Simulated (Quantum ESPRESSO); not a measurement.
Entries from a set of simulations; values are calculated unless marked as measured.

**λ and ρ(T) of ZrN (Fm-3m) from pw.x, ph.x and EPW**

Symmetry: Fm-3m, No. 225, cubic system. Conventional cell: a = 4.528 Å, b = 4.528 Å, c = 4.528 Å, α = 90.00°, β = 90.00°, γ = 90.00°. Nearest to Zr lie 6 N at 2.26 Å. N has 6 Zr at 2.26 Å nearest. Farther neighbours and most contacts between anions are not listed.

```
Zr N
1.0
     0.00000    2.26399    2.26399
     2.26399    0.00000    2.26399
     2.26399    2.26399    0.00000
Zr N
1 1
Direct
  0.50000 0.50000 0.50000
  0.00000 0.00000 0.00000
```

```
method                                                                         : DFT LDA, scalar-relativistic, plane waves, PseudoDojo 0.4.1 norm-conserving pseudopotentials
program                                                                        : Quantum ESPRESSO 7.5
settings of one run                                                            : cutoff 1142.9 eV, cold occupations, smearing width 0.2721 eV, n Wannier 9, projections Zr: s;d, N: p, frozen window top 2.5 eV over the Fermi level, coarse k mesh 8×8×8, 4×4×4 q-mesh, 8×8×8 k-mesh, fine q mesh 10×10×10, fine mesh 20×20×20, delta width 0 eV; 0 is adaptive, window 0.32 eV, temperatures (150, 200, 273, 300, 400, 500) K
cost                                                                           : 11 runs, 57 min in all on 8 MPI ranks of Arm Neoverse V1, shared host (the runs of this entry)
notes                                                                          : On the finest meshes run, ZrN (Fm-3m) has λ = 0.87 and an unconverged phonon-limited resistivity of 12.5 μΩ cm at 300 K. The resistivity rests on one fine mesh, a coarse one, and its convergence is untested: it is no result for this metal. N(E_F) runs from 0.28 to 0.37 states/eV a spin over these sums; λ is quoted for fine k 26×26×26, q 13×13×13, width 0.1 eV, and it is not converged. Between 150 and 500 K the resistivity rises by a factor of 3.08, against 3.33 for a straight line through the origin; phonon scattering should fall faster than that line on cooling, so the temperature dependence is not converged. The q mesh of ph.x (4×4×4), the k mesh and smearing of the ground state (8×8×8) and EPW’s coarse k mesh (8×8×8) were not varied. Only scattering by harmonic phonons counts; impurities, grain boundaries and thermal expansion are left out, and μ* is typed.
Wannier functions, band error                                                  : 9 functions; 12 meV r.m.s.
coupling constant λ, fine k 26×26×26, q 13×13×13, width 0.1 eV, window 0.41 eV : 0.871
ħω_log                                                                         : 29.4 meV
Tc at μ* = 0.13, Allen–Dynes                                                   : 16 K
resistivity at 300 K, 20×20×20                                                 : 12.5 μΩ cm, unsound
```

[The logs of pw.x and epw.x are selected lines.]

[Logs are printed without paths, hosts, clocks, repeated set-up lines and the standing remarks that a program may print on its own settings, such as how far it seeks lower states.]

[Hosts, paths, dates, database ids (printed as entryN), source tags and the programs' standing remarks are cut or masked in the printed files.]
